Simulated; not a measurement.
# A breaking trace: apex to apex contact, between Ag (111) faces with pyramids, part 2 of 7

Aim: conductance and force as the electrodes are drawn apart.

The experiment to be reproduced. At 4.2 K the conductance histogram of silver contacts is dominated by one sharp peak at 1 G0 (Thijssen et al., Phys. Rev. Lett. (2006), arXiv:cond-mat/0509376).

DFT PBE, plane waves, PAW; relaxation of a junction, electrodes held but for their tips (the session's first sound run).

So far. Step 2 (Relaxation of the scattering region, displacement 0 Å): The largest force component on a free atom ends at 0.020 eV/Å, under the limit of 0.05. The apex atoms end 2.75 Å apart.

### Step 3. The open system, displacement 0 Å

This step: DFT PBE, plane waves, PAW; transmission of a junction between electrodes.

The cell is now read as a scatterer between two semi-infinite leads, named by two sites one period apart. The scattering states in its self-consistent potential are matched to the leads' states at each energy. A mesh across the current samples the surface zone of the faces.

File input.yaml:

```yaml
crystal:
  lattice:
    - [8.8034794258, 0.0, 0.0]
    - [4.4017397129, 7.6240368244, 0.0]
    - [0.0, 0.0, 23.8696358756]
  atoms:
    - { symbol: Ag, position: [0.722222222, 0.722222222, 0.0] }
    - { symbol: Ag, position: [0.722222222, 0.055555556, 0.0] }
    - { symbol: Ag, position: [0.722222222, 0.388888889, 0.0] }
    - { symbol: Ag, position: [0.055555556, 0.722222222, 0.0] }
    - { symbol: Ag, position: [0.0555555557, 0.0555555557, 0.0] }
    - { symbol: Ag, position: [0.0555555557, 0.3888888887, 0.0] }
    - { symbol: Ag, position: [0.388888889, 0.722222222, 0.0] }
    - { symbol: Ag, position: [0.3888888887, 0.0555555557, 0.0] }
    - { symbol: Ag, position: [0.388888889, 0.388888889, 0.0] }
    - { symbol: Ag, position: [0.8333333333, 0.8333333333, 0.100378725] }
    - { symbol: Ag, position: [0.833333333, 0.166666667, 0.100378725] }
    - { symbol: Ag, position: [0.833333333, 0.5, 0.100378725] }
    - { symbol: Ag, position: [0.166666667, 0.833333333, 0.100378725] }
    - { symbol: Ag, position: [0.1666666667, 0.1666666667, 0.100378725] }
    - { symbol: Ag, position: [0.166666667, 0.5, 0.100378725] }
    - { symbol: Ag, position: [0.5, 0.833333333, 0.100378725] }
    - { symbol: Ag, position: [0.5, 0.166666667, 0.100378725] }
    - { symbol: Ag, position: [0.5, 0.5, 0.100378725] }
    - { symbol: Ag, position: [0.9444444443, 0.9444444443, 0.20075745] }
    - { symbol: Ag, position: [0.944444444, 0.277777778, 0.20075745] }
    - { symbol: Ag, position: [0.9444444443, 0.6111111113, 0.20075745] }
    - { symbol: Ag, position: [0.277777778, 0.944444444, 0.20075745] }
    - { symbol: Ag, position: [0.277777778, 0.277777778, 0.20075745] }
    - { symbol: Ag, position: [0.277777778, 0.611111111, 0.20075745] }
    - { symbol: Ag, position: [0.6111111113, 0.9444444443, 0.20075745] }
    - { symbol: Ag, position: [0.611111111, 0.277777778, 0.20075745] }
    - { symbol: Ag, position: [0.611111111, 0.611111111, 0.20075745] }
    - { symbol: Ag, position: [0.3910719121, 0.3910719121, 0.2963105322] }
    - { symbol: Ag, position: [0.7178561757, 0.3910719121, 0.2963105322] }
    - { symbol: Ag, position: [0.3910719121, 0.7178561757, 0.2963105322] }
    - { symbol: Ag, position: [0.5, 0.5, 0.3922412909] }
    - { symbol: Ag, position: [0.5, 0.5, 0.5073799841] }
    - { symbol: Ag, position: [0.6089280879, 0.6089280879, 0.6033107428] }
    - { symbol: Ag, position: [0.2821438243, 0.6089280879, 0.6033107428] }
    - { symbol: Ag, position: [0.6089280879, 0.2821438243, 0.6033107428] }
    - { symbol: Ag, position: [0.388888889, 0.388888889, 0.698863825] }
    - { symbol: Ag, position: [0.388888889, 0.722222222, 0.698863825] }
    - { symbol: Ag, position: [0.3888888887, 0.0555555557, 0.698863825] }
    - { symbol: Ag, position: [0.722222222, 0.388888889, 0.698863825] }
    - { symbol: Ag, position: [0.722222222, 0.722222222, 0.698863825] }
    - { symbol: Ag, position: [0.722222222, 0.055555556, 0.698863825] }
    - { symbol: Ag, position: [0.0555555557, 0.3888888887, 0.698863825] }
    - { symbol: Ag, position: [0.055555556, 0.722222222, 0.698863825] }
    - { symbol: Ag, position: [0.0555555557, 0.0555555557, 0.698863825] }
    - { symbol: Ag, position: [0.5, 0.5, 0.79924255] }
    - { symbol: Ag, position: [0.5, 0.833333333, 0.79924255] }
    - { symbol: Ag, position: [0.5, 0.166666667, 0.79924255] }
    - { symbol: Ag, position: [0.833333333, 0.5, 0.79924255] }
    - { symbol: Ag, position: [0.8333333333, 0.8333333333, 0.79924255] }
    - { symbol: Ag, position: [0.833333333, 0.166666667, 0.79924255] }
    - { symbol: Ag, position: [0.166666667, 0.5, 0.79924255] }
    - { symbol: Ag, position: [0.166666667, 0.833333333, 0.79924255] }
    - { symbol: Ag, position: [0.1666666667, 0.1666666667, 0.79924255] }
    - { symbol: Ag, position: [0.611111111, 0.611111111, 0.899621275] }
    - { symbol: Ag, position: [0.6111111113, 0.9444444443, 0.899621275] }
    - { symbol: Ag, position: [0.611111111, 0.277777778, 0.899621275] }
    - { symbol: Ag, position: [0.9444444443, 0.6111111113, 0.899621275] }
    - { symbol: Ag, position: [0.9444444443, 0.9444444443, 0.899621275] }
    - { symbol: Ag, position: [0.944444444, 0.277777778, 0.899621275] }
    - { symbol: Ag, position: [0.277777778, 0.611111111, 0.899621275] }
    - { symbol: Ag, position: [0.277777778, 0.944444444, 0.899621275] }
    - { symbol: Ag, position: [0.277777778, 0.277777778, 0.899621275] }
kpoints:
  mp_grid: { grid: [4, 4, 1] }
scf:
  occupations: { method: fermi_dirac, width: 0.1 }
hamiltonian:
  xc: pbe
output:
  transmission:
    leads: [[53, 0]]
    e_range: [-0.42, 0.42]
    de: 0.035
    kmesh: [4, 4]
  write_potential: true
  write_density: true
  volumetric_format: npy
```

Command:

```
dft run input.yaml --threads 16 --pin off --max-ram 61440MiB --backend cuda --events-out ev --progress --plain --runs-dir out --max-vram 78GiB
```

Numbers of over 12 decimals in the logs are rounded to 6 here.

Log:

```text
[...]
Crystal: 62 atoms, lattice volume = 1602.083 Å³
Basis set: ecut = 420 eV, 31417 PW (Γ)
Bands: 707, of which v1, the nominal top of the filled ones, is band 589 counted from 1 (588 counted from 0)
Symmetry: 12 space group operations
[...]
k-points: 4 of 16
[...]
SCF iter   1: F=—  HF=-470604.874958 eV  |F-HF|=—  |Δ(HF+E_count)|=         —  Δρ=1.52e-3  dr2=2.09e-1  ethr=1.77e-3  ⟨swp⟩=5.0  Hψ=9457  notcnv=0  defer=330
[...]
SCF iter   8: F=-470604.886820 eV  HF=-470604.886820 eV  |F-HF|=1.86e-8  |Δ(HF+E_count)|=   1.75e-7  Δρ=1.66e-6  dr2=4.79e-8  ethr=8.49e-12  ⟨swp⟩=12.2  Hψ=13836  notcnv=0
SCF 1 converged in 8 iterations: F = -470604.886820 eV  dr2 = 4.79e-8
[...]
transmission: 17 of 120 steps passed
transmission: 26 of 120 steps passed
[...]
transmission: 120 of 120 steps passed
[...]
SCF converged after 8 iterations
[...]
--- Transmission ---
  basis      : 583 plane waves across, 30 finite elements along
  points     : 4, standing for a mesh of 4 x 4
  on the GPU : 4 of these points
  filling    : by the input's occupations and mesh, since the crystals that have channels conduct as metals do. If one of these is a semiconductor, that mesh has misplaced its level
  energies   : 25 from -0.420000 to 0.420000 eV about the Fermi level, 0.035000 eV apart; the leads are filled to 0.000000 eV, and channels, transmission and decay are at 0.000000 eV
  crystal 0  : Ag9, at the sites [53, 0], period 2.3960 Å, over 14.38 Å; its Hamiltonian steps by up to 24.1 meV
    offset         : up to 0.0000 Å between an atom of the period and one for which it stands
    filled         : 9.4 meV over the level at which it is neutral
    channels       : 7.687500e0 a spin
    conductance    : 8.8309e14 S/m² at 300 K; may be off by some 0.3 % by where its bands' edges are placed, 12.0 % from the k-mesh, 0.1 % from the distance to neutral
  junction   : crystal 0 to crystal 0, -0.50 to 20.97 Å
    transmission   : 9.615912e-1 a spin
    conductance    : 1.1137e14 S/m² at 300 K (1.0086e14 on every other point, 1.1104e14 on every other energy)
    error estimate : 0.3 % from the energy spacing and 7.7 % from band edges of the leads and from resonances (wavevectors taken as independent; lower de), 19.2 % from the k-mesh, 2.9 % from the steps of its leads' Hamiltonians or their offsets (lay more layers), 0.3 % from the distance to neutral
    resistance     : 7.8473e-3 Ω µm² beyond half of each lead's own
```

It took 46 s on 1 × NVIDIA GB200 with 16 threads of Arm Neoverse V2, shared host; peak memory 6.2 GiB.

This step gave:

- energy at zero smearing: -470604.5395 eV
- transmission at the energy nearest the Fermi level, one spin: 0.9616
- step of the lead's Hamiltonian: 24.1 meV
- conductance of the junction: 0.9647 G₀
- conductance of the bulk lead, a 3×3 cell, mean over the mesh: 7.650 G₀
- channels of the bulk lead, one spin, mean over the mesh: 7.688

The transmission, one spin by energy, zero at the Fermi level:

energy (eV), transmission, one spin and a bar from the least value:
```
   -0.420      0.955 #######################
   -0.385      0.958 ########################
   -0.350      0.963 #########################
   -0.315      0.959 ########################
   -0.245      0.932 ###################
   -0.210      0.934 ####################
   -0.175      0.937 ####################
   -0.140      0.940 ####################
   -0.105      0.951 ######################
   -0.070      0.995 ##############################
   -0.035      0.981 ############################
    0.000      0.962 ########################
    0.035      0.953 #######################
    0.070      0.948 ######################
    0.105      0.944 #####################
    0.140      0.938 ####################
    0.175      0.906 ###############
    0.210      0.911 ################
    0.245      0.858 ######
    0.280      0.953 #######################
    0.315      0.935 ####################
    0.350      0.870 ########
    0.385      0.837 ###
    0.420      0.821
```

The open channels of the lead, one spin by energy, zero at the Fermi level:

energy (eV), open channels of the lead, one spin and a bar from the least value:
```
   -0.420       6.81 
   -0.385       6.81 
   -0.350       7.56 ##########################
   -0.315       7.56 ##########################
   -0.280       7.56 ##########################
   -0.245       7.69 ##############################
   -0.210       7.69 ##############################
   -0.175       7.69 ##############################
   -0.140       7.69 ##############################
   -0.105       7.69 ##############################
   -0.070       7.69 ##############################
   -0.035       7.69 ##############################
    0.000       7.69 ##############################
    0.035       7.69 ##############################
    0.070       7.69 ##############################
    0.105       7.69 ##############################
    0.140       7.69 ##############################
    0.175       6.94 ####
    0.210       7.69 ##############################
    0.245       7.69 ##############################
    0.280       7.31 #################
    0.315       7.31 #################
    0.350       7.31 #################
    0.385       7.31 #################
    0.420       7.31 #################
```

Planar mean of the electrostatic potential energy, less the Fermi level against z:

| z (Å) | planar mean of the electrostatic potential energy, less the Fermi level (eV) |
| --- | --- |
| 0.0 | -12.0 |
| 0.5 | -7.18 |
| 1.0 | 0.249 |
| 1.5 | -0.775 |
| 2.0 | -8.80 |
| 2.5 | -11.8 |
| 3.0 | -5.62 |
| 3.5 | 0.626 |
| 4.0 | -2.32 |
| 4.5 | -10.2 |
| 5.0 | -10.8 |
| 5.5 | -3.62 |
| 6.0 | 1.60 |
| 6.5 | 0.653 |
| 7.0 | -1.08 |
| 7.5 | 0.0599 |
| 8.0 | 2.68 |
| 8.5 | 3.40 |
| 9.0 | 2.76 |
| 9.5 | 2.58 |
| 10.0 | 3.33 |
| 10.5 | 4.09 |
| 11.0 | 4.07 |
| 11.5 | 3.28 |
| 12.0 | 2.56 |
| 12.5 | 2.78 |
| 13.0 | 3.35 |
| 13.5 | 2.56 |
| 14.0 | -0.138 |
| 14.5 | -1.02 |
| 15.0 | 0.781 |
| 15.5 | 1.78 |
| 16.0 | -4.09 |
| 16.5 | -11.2 |
| 17.0 | -9.64 |
| 17.5 | -1.93 |
| 18.0 | 0.710 |
| 18.5 | -6.08 |
| 19.0 | -11.8 |
| 19.5 | -8.45 |
| 20.0 | -0.487 |
| 20.5 | -0.00162 |
| 21.0 | -7.76 |
| 21.5 | -12.0 |
| 22.0 | -6.89 |
| 22.5 | 0.0675 |
| 23.0 | -1.17 |
| 23.5 | -9.29 |

By hand: the program gives 1.1137 × 10^14 S/m² over the cell's cross-section of 67.12 Å² = 6.712 × 10^-19 m², so one cell conducts 7.475 × 10^-5 S. Divided by G0 = 2e²/h = 7.748 × 10^-5 S this is 0.965 G0, a resistance of 13.4 kΩ.

The conductance is 0.965 G₀. The lead's Hamiltonian steps by 24.1 meV, which the program lets pass, though it counts in the error estimate. The largest term of the program's error estimate is 19 %, from the k-mesh.

### Step 4. Relaxing the junction, displacement 0.3 Å

This step: DFT PBE, plane waves, PAW; relaxation of a junction, electrodes held but for their tips.

The electrodes are moved to a displacement of 0.3 Å, starting from the last relaxed geometry, with the added length put in thirds behind each tip atom and into one gap between the tips; the free atoms then relax.

The cell differs from the one that the last finished run ended in (c 23.870 → 24.170 Å).

File input.yaml:

```yaml
crystal:
  lattice:
    - [8.8034794258, 0.0, 0.0]
    - [4.4017397129, 7.6240368244, 0.0]
    - [0.0, 0.0, 24.1696358756]
  atoms:
    - { symbol: Ag, position: [0.722222222, 0.722222222, 0.0] }
    - { symbol: Ag, position: [0.722222222, 0.055555556, 0.0] }
    - { symbol: Ag, position: [0.722222222, 0.388888889, 0.0] }
    - { symbol: Ag, position: [0.055555556, 0.722222222, 0.0] }
    - { symbol: Ag, position: [0.055555556, 0.055555556, 0.0] }
    - { symbol: Ag, position: [0.055555556, 0.388888889, 0.0] }
    - { symbol: Ag, position: [0.388888889, 0.722222222, 0.0] }
    - { symbol: Ag, position: [0.388888889, 0.055555556, 0.0] }
    - { symbol: Ag, position: [0.388888889, 0.388888889, 0.0] }
    - { symbol: Ag, position: [0.833333333, 0.833333333, 0.099132797] }
    - { symbol: Ag, position: [0.833333333, 0.166666667, 0.099132797] }
    - { symbol: Ag, position: [0.833333333, 0.5, 0.099132797] }
    - { symbol: Ag, position: [0.166666667, 0.833333333, 0.099132797] }
    - { symbol: Ag, position: [0.166666667, 0.166666667, 0.099132797] }
    - { symbol: Ag, position: [0.166666667, 0.5, 0.099132797] }
    - { symbol: Ag, position: [0.5, 0.833333333, 0.099132797] }
    - { symbol: Ag, position: [0.5, 0.166666667, 0.099132797] }
    - { symbol: Ag, position: [0.5, 0.5, 0.099132797] }
    - { symbol: Ag, position: [0.944444444, 0.944444444, 0.198265595] }
    - { symbol: Ag, position: [0.944444444, 0.277777778, 0.198265595] }
    - { symbol: Ag, position: [0.944444444, 0.611111111, 0.198265595] }
    - { symbol: Ag, position: [0.277777778, 0.944444444, 0.198265595] }
    - { symbol: Ag, position: [0.277777778, 0.277777778, 0.198265595] }
    - { symbol: Ag, position: [0.277777778, 0.611111111, 0.198265595] }
    - { symbol: Ag, position: [0.611111111, 0.944444444, 0.198265595] }
    - { symbol: Ag, position: [0.611111111, 0.277777778, 0.198265595] }
    - { symbol: Ag, position: [0.611111111, 0.611111111, 0.198265595] }
    - { symbol: Ag, position: [0.391071912, 0.391071912, 0.292632646] }
    - { symbol: Ag, position: [0.717856176, 0.391071912, 0.292632646] }
    - { symbol: Ag, position: [0.391071912, 0.717856176, 0.292632646] }
    - { symbol: Ag, position: [0.5, 0.5, 0.39151011] }
    - { symbol: Ag, position: [0.5, 0.5, 0.509357093] }
    - { symbol: Ag, position: [0.608928088, 0.608928088, 0.608234556] }
    - { symbol: Ag, position: [0.282143824, 0.608928088, 0.608234556] }
    - { symbol: Ag, position: [0.608928088, 0.282143824, 0.608234556] }
    - { symbol: Ag, position: [0.388888889, 0.388888889, 0.702601608] }
    - { symbol: Ag, position: [0.388888889, 0.722222222, 0.702601608] }
    - { symbol: Ag, position: [0.388888889, 0.055555556, 0.702601608] }
    - { symbol: Ag, position: [0.722222222, 0.388888889, 0.702601608] }
    - { symbol: Ag, position: [0.722222222, 0.722222222, 0.702601608] }
    - { symbol: Ag, position: [0.722222222, 0.055555556, 0.702601608] }
    - { symbol: Ag, position: [0.055555556, 0.388888889, 0.702601608] }
    - { symbol: Ag, position: [0.055555556, 0.722222222, 0.702601608] }
    - { symbol: Ag, position: [0.055555556, 0.055555556, 0.702601608] }
    - { symbol: Ag, position: [0.5, 0.5, 0.801734405] }
    - { symbol: Ag, position: [0.5, 0.833333333, 0.801734405] }
    - { symbol: Ag, position: [0.5, 0.166666667, 0.801734405] }
    - { symbol: Ag, position: [0.833333333, 0.5, 0.801734405] }
    - { symbol: Ag, position: [0.833333333, 0.833333333, 0.801734405] }
    - { symbol: Ag, position: [0.833333333, 0.166666667, 0.801734405] }
    - { symbol: Ag, position: [0.166666667, 0.5, 0.801734405] }
    - { symbol: Ag, position: [0.166666667, 0.833333333, 0.801734405] }
    - { symbol: Ag, position: [0.166666667, 0.166666667, 0.801734405] }
    - { symbol: Ag, position: [0.611111111, 0.611111111, 0.900867203] }
    - { symbol: Ag, position: [0.611111111, 0.944444444, 0.900867203] }
    - { symbol: Ag, position: [0.611111111, 0.277777778, 0.900867203] }
    - { symbol: Ag, position: [0.944444444, 0.611111111, 0.900867203] }
    - { symbol: Ag, position: [0.944444444, 0.944444444, 0.900867203] }
    - { symbol: Ag, position: [0.944444444, 0.277777778, 0.900867203] }
    - { symbol: Ag, position: [0.277777778, 0.611111111, 0.900867203] }
    - { symbol: Ag, position: [0.277777778, 0.944444444, 0.900867203] }
    - { symbol: Ag, position: [0.277777778, 0.277777778, 0.900867203] }
kpoints:
  mp_grid: { grid: [2, 2, 1] }
scf:
  occupations: { method: fermi_dirac, width: 0.1 }
hamiltonian:
  xc: pbe
relax:
  constraints:
    - { sites: [0, 1, 2, 3, 4, 5, 6, 7, 8, 9, 10, 11, 12, 13, 14, 15, 16, 17, 18, 19, 20, 21, 22, 23, 24, 25, 26, 35, 36, 37, 38, 39, 40, 41, 42, 43, 44, 45, 46, 47, 48, 49, 50, 51, 52, 53, 54, 55, 56, 57, 58, 59, 60, 61] }
  f_tol: 0.05
  max_steps: 45
```

Log:

```text
[...]
Crystal: 62 atoms, lattice volume = 1622.219 Å³
Basis set: ecut = 420 eV, 31659 PW (Γ), exchange–correlation on 120×120×324 points (8 copies of the dense FFT grid, shifted against one another)
Bands: 707, of which v1, the nominal top of the filled ones, is band 589 counted from 1 (588 counted from 0)
Symmetry: 12 space group operations
[...]
k-points: 2 of 4
[...]
- { symbol: Ag, position: [0.388888889, 0.722222222, -1.9354838363736957e-10] }
    - { symbol: Ag, position: [0.388889, 0.055556, -1.9354838363736957e-10] }
    - { symbol: Ag, position: [0.388889, 0.388888889, -1.9354838363736957e-10] }
    - { symbol: Ag, position: [0.833333, 0.833333, 0.099133] }
[...]
- { symbol: Ag, position: [0.944444, 0.277777778, 0.900867] }
    - { symbol: Ag, position: [0.277778, 0.611111111, 0.900867] }
    - { symbol: Ag, position: [0.277777778, 0.944444444, 0.900867] }
    - { symbol: Ag, position: [0.277778, 0.277777778, 0.900867] }
[key lines of the parts left out:]
SCF converged after 7 iterations
```

The job ended after 2.5 s (1 × NVIDIA GB200 with 16 threads; peak memory 1.6 GiB).

Step by step:

| step | energy less that of the first step (eV) | largest force component (eV/Å) |
| --- | --- | --- |
| 1 | 0.0000 | 0.0950 |
| 2 | -0.0092 | 0.0245 |

Forces are held to the 12 operations that the run works with; a distortion that breaks them can't arise in this run.

The atoms that moved most (Å):

| atom | dx | dy | dz | length |
| --- | --- | --- | --- | --- |
| Ag30 | 0.000 | -0.016 | 0.018 | 0.024 |
| Ag28 | 0.014 | 0.008 | 0.018 | 0.024 |
| Ag29 | -0.014 | 0.008 | 0.018 | 0.024 |
| Ag33 | -0.014 | -0.008 | -0.018 | 0.024 |
| Ag35 | 0.000 | 0.016 | -0.018 | 0.024 |
| Ag34 | 0.014 | -0.008 | -0.018 | 0.024 |

By hand: the energy changes by +0.1115 eV over 0.30 Å, a mean force of 0.372 eV/Å × 1.602 = 0.60 nN, on the relaxations' thin mesh.

The largest force component on a free atom ends at 0.024 eV/Å, under the limit of 0.05. The apex atoms end 2.85 Å apart.

[end of part 2 of 7]

[Logs are printed without paths, hosts, clocks, repeated set-up lines and the standing remarks that a program may print on its own settings, such as how far it seeks lower states.]

[Hosts, paths, dates, database ids (printed as entryN), source tags and the programs' standing remarks are cut or masked in the printed files.]
